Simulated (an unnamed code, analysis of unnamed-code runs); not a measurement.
## The vacancy V_Br in LiBr (Fm-3m) at charge 0

Wanted: the geometry of V_Br at charge 0 in LiBr (Fm-3m), and the states that it brings. We take a cell of 64 host atoms with 1 Br taken out.

Calculated with the unnamed code; plane-wave PAW DFT, PBE; relaxation and single points of a defect supercell.

### Step 1. Starting point

The cell holds 63 atoms: 32 Li and 31 Br. Its edges and angles: a = 11.018 Å, b = 11.018 Å, c = 11.018 Å, α = 90.0°, β = 90.0°, γ = 90.0°. It derives from LiBr (space group Fm-3m). Nearest the centre at fractional (0.250, 0.500, 0.500): Li28 at 2.75 Å, Li27 at 2.75 Å, Li12 at 2.75 Å, Li19 at 2.75 Å, Li25 at 2.75 Å, Li56 at 2.75 Å, Br24 at 3.90 Å, Br16 at 3.90 Å.

Structure file:

```xyz
63
Lattice="11.0178 0.0000 0.0000 0.0000 11.0178 0.0000 0.0000 0.0000 11.0178" Properties=species:S:1:pos:R:3 pbc="T T T"
Li    0.0000    0.0000    0.0000
Li    0.0000    2.7544    2.7544
Li    2.7544    0.0000    2.7544
Li    2.7544    2.7544    0.0000
Br    0.0000    0.0000    2.7544
Br    0.0000    2.7544    0.0000
Br    2.7544    0.0000    0.0000
Br    2.7544    2.7544    2.7544
Li    0.0000    0.0000    5.5089
Li    0.0000    2.7544    8.2633
Li    2.7544    0.0000    8.2633
Li    2.7544    2.7544    5.5089
Br    0.0000    0.0000    8.2633
Br    0.0000    2.7544    5.5089
Br    2.7544    0.0000    5.5089
Br    2.7544    2.7544    8.2633
Li    0.0000    5.5089    0.0000
Li    0.0000    8.2633    2.7544
Li    2.7544    5.5089    2.7544
Li    2.7544    8.2633    0.0000
Br    0.0000    5.5089    2.7544
Br    0.0000    8.2633    0.0000
Br    2.7544    5.5089    0.0000
Br    2.7544    8.2633    2.7544
Li    0.0000    5.5089    5.5089
Li    0.0000    8.2633    8.2633
Li    2.7544    5.5089    8.2633
Li    2.7544    8.2633    5.5089
Br    0.0000    5.5089    8.2633
Br    0.0000    8.2633    5.5089
Br    2.7544    8.2633    8.2633
Li    5.5089    0.0000    0.0000
Li    5.5089    2.7544    2.7544
Li    8.2633    0.0000    2.7544
Li    8.2633    2.7544    0.0000
Br    5.5089    0.0000    2.7544
Br    5.5089    2.7544    0.0000
Br    8.2633    0.0000    0.0000
Br    8.2633    2.7544    2.7544
Li    5.5089    0.0000    5.5089
Li    5.5089    2.7544    8.2633
Li    8.2633    0.0000    8.2633
Li    8.2633    2.7544    5.5089
Br    5.5089    0.0000    8.2633
Br    5.5089    2.7544    5.5089
Br    8.2633    0.0000    5.5089
Br    8.2633    2.7544    8.2633
Li    5.5089    5.5089    0.0000
Li    5.5089    8.2633    2.7544
Li    8.2633    5.5089    2.7544
Li    8.2633    8.2633    0.0000
Br    5.5089    5.5089    2.7544
Br    5.5089    8.2633    0.0000
Br    8.2633    5.5089    0.0000
Br    8.2633    8.2633    2.7544
Li    5.5089    5.5089    5.5089
Li    5.5089    8.2633    8.2633
Li    8.2633    5.5089    8.2633
Li    8.2633    8.2633    5.5089
Br    5.5089    5.5089    8.2633
Br    5.5089    8.2633    5.5089
Br    8.2633    5.5089    5.5089
Br    8.2633    8.2633    8.2633
```

Screening for the image-charge correction: ε∞ = 3.56, ε0 = 12.63, from a response run on this crystal (DFPT, PBEsol) at that run's own cell.

The cell's shortest repeat is 11.0 Å.

The total moment is held at 1 μB.

### Step 2. Geometry, PBE

Random displacements of about 0.05 Å break the site symmetry at the start, so that the relaxation can reach a distorted minimum if there is one. Forces are taken at the zone centre alone. The electron count is odd, so at least one spin is unpaired; this run locks the moment at 1 μB.

Input file q0_M1.relax_smeared/input.yaml:

```yaml
crystal:
  lattice:
    - [5.50888044, 0.0, 0.0]
    - [0.0, 5.50888044, 0.0]
    - [0.0, 0.0, 5.50888044]
  atoms:
    - { symbol: Li, position: [0.0, 0.0, 0.0] }
    - { symbol: Li, position: [0.0, 0.5, 0.5] }
    - { symbol: Li, position: [0.5, 0.0, 0.5] }
    - { symbol: Li, position: [0.5, 0.5, 0.0] }
    - { symbol: Br, position: [0.0, 0.0, 0.5] }
    - { symbol: Br, position: [0.0, 0.5, 0.0] }
    - { symbol: Br, position: [0.5, 0.0, 0.0] }
    - { symbol: Br, position: [0.5, 0.5, 0.5] }
  supercell: [2, 2, 2]
  defects: [{ vacancy: 30 }]
basis:
  ecutwfc: 420
  xc_grid: 2
hamiltonian:
  xc: pbe
kpoints:
  mp_grid: { grid: [1, 1, 1] }
magnetization:
  spin_polarized: true
  initial_magnetization: 1
  spin_locking: { lock_magnetization: hard }
scf:
  occupations: { method: fermi_dirac, width: 0.01 }
  max_iter: 100
output:
  forces: true
  charged_corrections: { epsilon: 3.56, static_epsilon: 12.63 }
relax:
  f_tol: 0.01
  max_steps: 80
  random_displacement: { amplitude: 0.05, seed: 8 }
checkpoint:
  write: "../q0_M1.relax_smeared.run"
  compress: false
  write_wavefunctions: true
  write_every: 100000
```

Command:

```console
> dft run input.yaml --threads 4 --pin off --max-ram 7536MiB --backend cpu --events-out ev --progress --plain --runs-dir out
```

Numbers of over 12 decimals in the logs are rounded to 6 here.

The program printed:

```text
[... repeated set-up lines and file paths are left out, and long positions are rounded to six places ...]
Engine: dft, x86_64-unknown-linux-gnu
Pseudopotentials: kind: paw
Pseudopotential: Li, paw, valence charge 3, recommended cutoff 420 eV (normal), Li.paw
Pseudopotential: Br, paw, valence charge 7, recommended cutoff 420 eV (normal), Br.paw
Functional definition: PBE
  parameter kappa = 0.804
  parameter beta = 0.066725
  exchange = pbe_x(kappa = kappa, mu = beta*pi^2/3)
  correlation = pbe_c(beta = beta)
Crystal: 63 atoms, lattice volume = 1337.458 Å³
Basis set: ecut = 420 eV, 26001 PW (Γ), exchange–correlation on 150×150×150 points (8 copies of the dense FFT grid, shifted against one another)
Bands: 220, of which v1, the nominal top of the filled ones, is band 157 counted from 1 (156 counted from 0)
Symmetry: 1 space group operations
k-points: 1
Non-local potential: Li, projectors of the file, l = 0: 3, l = 1: 2, l = 2: 1
Non-local potential: Br, projectors of the file, l = 0: 2, l = 1: 2, l = 2: 2
PAW form: soft (Blöchl's): semilocal exchange-correlation on the pseudo side does not see the compensation charge
PAW one-centre angular grid: Li, 110 points (default); XC on 64 Gauss nodes
PAW one-centre angular grid: Br, 110 points (default); XC on 64 Gauss nodes
Initial density: superposition of atomic densities (chi_scale 0.1, normalization cell, long waves kept (reshape's long-wave potential 0.17 eV rms))
Starting moments: Σ|m| = 1 μB on 63 of 63 sites
Initial wavefunctions: pseudopotential atomic-orbital guess
Functional: x = pbe(κ = 0.804, μ = 0.219515), c = pbe(β = 0.066725)
iter 1 solved again at ethr=1.83e-3 eV; its pass at ethr=3.10e-3 eV (dr2=5.73e0 eV) is discarded
SCF iter   1: F=—  HF=-92923.973282 eV  |F-HF|=—  |Δ(HF+E_count)|=         —  Δρ=1.23e-2 (↑1.04e-2 ↓1.23e-2)  dr2=5.76e0  dr2_m=3.68e-2  M=1.000 μB ∫|m|=1.004 μB  β_m=0.30  ethr=1.83e-3  ⟨swp⟩=22.5  Hψ=5622  notcnv=0  defer=7
preconditioner: auto → Resta (q_TF=auto, 2.142 Å⁻¹)  ε∞=3.7  [insulator: Δε(μ)=1.513 eV  Ē_g=8.453 eV  σ=0.010 eV  W_gap=1.00  n_scr=250 (ndim 8)  ℏωp=13.9 eV  f_vac=0.000  D(μ)=0.00/eV (n_scr^D=0)  ε∞_Penn≈3.7]
spin=Collinear: Resta preconditioning applied to the charge; magnetization (m = ρ↑ − ρ↓) channel mixes plain (no charge-response kernel on spin).
SCF iter   2: F=—  HF=-92923.489389 eV  |F-HF|=—  |Δ(HF+E_count)|=   4.84e-1  Δρ=8.96e-3 (↑7.64e-3 ↓8.96e-3)  dr2=3.15e0  dr2_m=2.01e-2  M=1.000 μB ∫|m|=1.009 μB  β_m=0.65  ethr=1.83e-3  ⟨swp⟩=2.0  Hψ=510  notcnv=0  defer=94
SCF iter   3: F=—  HF=-92922.981582 eV  |F-HF|=—  |Δ(HF+E_count)|=   5.08e-1  Δρ=9.15e-4 (↑9.09e-4 ↓9.15e-4)  dr2=6.65e-2  dr2_m=4.30e-5  M=1.000 μB ∫|m|=1.031 μB  β_m=0.82  ethr=1.01e-3  ⟨swp⟩=3.0  Hψ=524  notcnv=0  defer=115
SCF iter   4: F=—  HF=-92923.022420 eV  |F-HF|=—  |Δ(HF+E_count)|=   4.08e-2  Δρ=1.85e-4 (↑1.74e-4 ↓1.85e-4)  dr2=1.85e-3  dr2_m=5.38e-6  M=1.000 μB ∫|m|=1.030 μB  β_m=0.91  ethr=2.13e-5  ⟨swp⟩=3.5  Hψ=618  notcnv=0  defer=118
SCF iter   5: F=—  HF=-92923.023811 eV  |F-HF|=—  |Δ(HF+E_count)|=   1.39e-3  Δρ=3.98e-5 (↑3.80e-5 ↓3.98e-5)  dr2=1.05e-4  dr2_m=1.87e-7  M=1.000 μB ∫|m|=1.031 μB  β_m=0.96  ethr=5.92e-7  ⟨swp⟩=2.5  Hψ=642  notcnv=0  defer=118
SCF iter   6: F=—  HF=-92923.023860 eV  |F-HF|=—  |Δ(HF+E_count)|=   4.95e-5  Δρ=7.19e-6 (↑7.19e-6 ↓6.98e-6)  dr2=3.06e-6  dr2_m=3.39e-8  M=1.000 μB ∫|m|=1.032 μB  β_m=0.98  ethr=3.36e-8  ⟨swp⟩=2.5  Hψ=660  notcnv=0  defer=118
SCF iter   7: F=-92923.023861 eV  HF=-92923.023861 eV  |F-HF|=1.17e-8  |Δ(HF+E_count)|=   1.19e-7  Δρ=1.54e-6 (↑1.51e-6 ↓1.54e-6)  dr2=2.48e-7  dr2_m=3.41e-10  M=1.000 μB ∫|m|=1.032 μB  ethr=7.99e-10  ⟨swp⟩=4.0  Hψ=1174  notcnv=0
SCF 1 converged in 7 iterations: F = -92923.023861 eV  dr2 = 2.48e-7
  greatest PAW one-centre occupation: 1.000 electrons in one spin orbital (limit 2), on the Li atom at site 57 (counted from 0), in its partial waves of l = 0
relax step   1: F+E_penalty+E_count = -92923.02386055 eV  Δ(F+E_penalty+E_count) = +0.000e0 eV  max|allowed force component| = 1.869e-1 eV/Å  Δτ_max = 0.0000 Å  (7 SCF iters, dr2 threshold 2.50e-6 eV, accepted)
[... the SCF cycles and remarks between the steps are left out from here to the last step ...]
relax step   2: F+E_penalty+E_count = -92922.76248543 eV  Δ(F+E_penalty+E_count) = +2.614e-1 eV  max|allowed force component| = 3.826e-1 eV/Å  Δτ_max = 0.1836 Å  (6 SCF iters, dr2 threshold 2.18e-6 eV, rejected (line search))
relax step   3: F+E_penalty+E_count = -92923.16865024 eV  Δ(F+E_penalty+E_count) = -1.448e-1 eV  max|allowed force component| = 1.779e-2 eV/Å  Δτ_max = 0.0787 Å  (7 SCF iters, accepted)
SCF iter   1: F=—  HF=-92923.170817 eV  |F-HF|=—  |Δ(HF+E_count)|=         —  Δρ=2.97e-4 (↑2.47e-4 ↓2.97e-4)  dr2=2.92e-3  dr2_m=2.04e-5  M=1.000 μB ∫|m|=1.031 μB  β_m=0.30  ethr=4.10e-6  ⟨swp⟩=6.5  Hψ=1177  notcnv=0  defer=117
SCF iter   2: F=—  HF=-92923.170679 eV  |F-HF|=—  |Δ(HF+E_count)|=   1.38e-4  Δρ=2.15e-4 (↑1.78e-4 ↓2.15e-4)  dr2=1.51e-3  dr2_m=1.03e-5  M=1.000 μB ∫|m|=1.032 μB  β_m=0.65  ethr=9.34e-7  ⟨swp⟩=2.0  Hψ=595  notcnv=0  defer=117
SCF iter   3: F=—  HF=-92923.170688 eV  |F-HF|=—  |Δ(HF+E_count)|=   9.02e-6  Δρ=1.64e-5 (↑1.51e-5 ↓1.64e-5)  dr2=2.23e-5  dr2_m=4.04e-8  M=1.000 μB ∫|m|=1.033 μB  β_m=0.79  ethr=4.83e-7  ⟨swp⟩=2.5  Hψ=550  notcnv=0  defer=117
SCF iter   4: F=—  HF=-92923.169713 eV  |F-HF|=—  |Δ(HF+E_count)|=   9.75e-4  Δρ=5.19e-6 (↑4.48e-6 ↓5.19e-6)  dr2=1.03e-6  dr2_m=1.33e-8  M=1.000 μB ∫|m|=1.033 μB  β_m=0.90  ethr=7.12e-9  ⟨swp⟩=2.0  Hψ=558  notcnv=0  defer=117
SCF iter   5: F=-92923.169713 eV  HF=-92923.169713 eV  |F-HF|=3.20e-10  |Δ(HF+E_count)|=   4.61e-8  Δρ=7.20e-7 (↑7.20e-7 ↓6.86e-7)  dr2=3.53e-8  dr2_m=2.86e-10  M=1.000 μB ∫|m|=1.033 μB  ethr=3.19e-11  ⟨swp⟩=5.0  Hψ=1304  notcnv=0
SCF 4 converged in 5 iterations: F = -92923.169713 eV  dr2 = 3.53e-8
relax step   4: F+E_penalty+E_count = -92923.16971278 eV  Δ(F+E_penalty+E_count) = -1.063e-3 eV  max|allowed force component| = 3.617e-3 eV/Å  Δτ_max = 0.0249 Å  (5 SCF iters, accepted)
NSCF: frozen V_eff on 1 k-points
the band table was solved once a step of the walk had ended and its energy, with any forces and stress, was formed, with the checks that follow a solve (2319 applications of the Hamiltonian). They found nothing against the state; [...]
SCF converged after 5 iterations
Magnetization: 1.0000 μB (157.0000 up, 156.0000 down)
Absolute magnetization: 1.0339 μB (∫|ρ↑−ρ↓|, with the PAW one-centre terms)
Spin contamination: 0.0010 ħ² per cell (⟨S²⟩ above its minimum at these occupations)
Per-site moments (μB) at R_I (Å): [(0.000487129, 1.134205), (0.000169382, 1.133809), (0.00241557, 1.133124), [... 60 left out ...]
Free energy (F): -92923.169713 eV
Harris-Foulkes:  -92923.169713 eV  (|F-HF|=3.20e-10)
Internal energy: -92923.169713 eV  (E = F + TS)
E sigma→0 (E₀):  -92923.169713 eV
Fermi energy:    5.763960 (↑ 6.136732, ↓ 3.986823) eV
--- Per-component energies (eV) ---
  E_band       = -3314.474519
  E_kinetic    = 4844.659485
  E_local      = -10185.639456  (includes V_loc(G=0)·N_el)
  E_nonlocal   = 1117.090405
  E_hartree    = 2678.031305
  E_xc         = -8563.544991
  E_vxc        = -3679.553648  (∫ρ·V_xc dr)
  E_paw        = -70317.238746  (= ΣΔE_a)
  E_vpaw       = -767.093186  (= ΣTr[D̂ρ^β])
  E_aug_tail   = 0.000017  (compensation charges beyond the density's cutoff)
  E_ewald      = -12496.527733
  E_smearing   = -0.000000  (= −TS)
  E_closure    = -0.000000  (closes the sum)
  Σ components = -92923.169713   (vs F -92923.169713, Δ=0.00e0)
--- Forces (eV/Å), atoms counted from 1 ---
  atom   1  Li     0.00057801     0.00033470    -0.00017235
  atom   2  Li     0.00012582     0.00031523    -0.00005059
  [... 5 atoms left out ...]
  atom   8  Br    -0.00008669    -0.00141989    -0.00146019
  [... 3 atoms left out ...]
  atom  12  Li     0.00010275     0.00361705     0.00005133
  [... 1 atom left out ...]
  atom  14  Br    -0.00173450    -0.00121732     0.00027768
  [... 4 atoms left out ...]
  atom  19  Li     0.00029515    -0.00030211     0.00171210
  [... 4 atoms left out ...]
  atom  24  Br     0.00023637     0.00087677    -0.00126050
  atom  25  Li     0.00295069     0.00000126    -0.00004675
  [... 1 atom left out ...]
  atom  27  Li     0.00005699     0.00015788    -0.00337054
  atom  28  Li     0.00042525    -0.00179340     0.00003327
  [... 2 atoms left out ...]
  atom  31  Br     0.00021046     0.00113809     0.00150795
  [... 24 atoms left out ...]
  atom  56  Li    -0.00233642    -0.00014604     0.00011533
  [... 7 atoms left out ...]
  max |Σ_I F_I| component: 3.24e-5 eV/Å
--- Band table (eV) ---
  k-point 0 ↑: bands = ["-42.6034", "-42.6031", "-42.6030", "-42.6030", [... 212 left out ...] "10.3875", "10.3875", "10.4213", "10.4214"]
  k-point 0 ↓: bands = ["-42.6028", "-42.6025", "-42.6024", "-42.6024", [... 212 left out ...] "10.3974", "10.3974", "10.4266", "10.4266"]
--- Relaxed structure (4 steps of the walk, 3 accepted, 0 SCFs on fresh bases) ---
  F+E_penalty+E_count = -92923.16971278 eV   max|allowed force component| = 3.617e-3 eV/Å
  atoms:
    - { symbol: Li, position: [-1.1317604291544576e-5, 0.000296, -0.000279] }
    - { symbol: Li, position: [3.6714082262722145e-6, 0.250794, 0.250227] }
    [... 5 atoms left out ...]
    - { symbol: Br, position: [0.249519, 0.252453, 0.251826] }
    [... 3 atoms left out ...]
    - { symbol: Li, position: [0.249536, 0.250600, 0.499691] }
    [... 1 atom left out ...]
    - { symbol: Br, position: [0.001657, 0.252405, 0.499689] }
    [... 4 atoms left out ...]
    - { symbol: Li, position: [0.249438, 0.500380, 0.250633] }
    [... 4 atoms left out ...]
    - { symbol: Br, position: [0.249476, 0.748255, 0.251828] }
    - { symbol: Li, position: [-1.8454571131696837e-5, 0.500280, 0.499761] }
    [... 1 atom left out ...]
    - { symbol: Li, position: [0.249488, 0.500337, 0.749367] }
    - { symbol: Li, position: [0.249450, 0.749441, 0.499733] }
    [... 2 atoms left out ...]
    - { symbol: Br, position: [0.249501, 0.748233, 0.747593] }
    [... 24 atoms left out ...]
    - { symbol: Li, position: [0.498828, 0.500316, 0.499735] }
    [... 7 atoms left out ...]
```

Run time: 34 s. Hardware: 4 threads of AMD EPYC 7R13 (Zen 3), shared host; peak memory 1.9 GiB; 2.2 min of CPU time.

The steps of the relaxation:

| step | energy less that of the first step (eV) | largest force component (eV/Å) |
| --- | --- | --- |
| 1 | 0.0000 | 0.1869 |
| 2 | 0.2614 | 0.3826 |
| 3 | -0.1448 | 0.0178 |
| 4 | -0.1459 | 0.0036 |

Relaxation step 2 was tried and not accepted.

The atoms that moved most (Å, from the sites as typed, ahead of the random displacement, the mean shift of all atoms taken out):

```
atom      dx      dy      dz  length
Br16   0.000   0.023  -0.024   0.034
Br29   0.024   0.000  -0.024   0.033
Br60  -0.024   0.000  -0.023   0.033
Br45  -0.023   0.023   0.000   0.033
 Br8   0.000   0.023   0.023   0.033
Br31   0.000  -0.023  -0.023   0.033
Br14   0.024   0.023   0.000   0.033
Br52  -0.023   0.001   0.023   0.033
```

The largest force component ends at 0.0036 eV/Å, within the tolerance of 0.01 eV/Å. The energy fell by 0.15 eV, counted from the randomly displaced start.

Neighbours of the ideal centre at the end:

| atom | distance (Å) |
| --- | --- |
| Li56 | 2.742 |
| Li27 | 2.747 |
| Li19 | 2.747 |
| Li12 | 2.748 |
| Li28 | 2.748 |
| Li25 | 2.755 |
| Br45 | 3.856 |
| Br60 | 3.856 |
| Br16 | 3.857 |
| Br52 | 3.861 |
| Br61 | 3.862 |
| Br8 | 3.862 |
| Br31 | 3.863 |
| Br14 | 3.864 |
| Br29 | 3.864 |
| Br24 | 3.868 |

(Part 1 of 2 ends here.)

[Logs are printed without paths, hosts, clocks, repeated set-up lines and the standing remarks that a program may print on its own settings, such as how far it seeks lower states.]

[Hosts, paths, dates, database ids (printed as entryN), source tags and the programs' standing remarks are cut or masked in the printed files.]

[A defect's name tells the site on which it was built; relaxed atoms can leave that site.]

[For some hosts the program warned that the k-mesh of the response run may be too coarse for force constants and the static dielectric constant; such warnings are not shown here.]
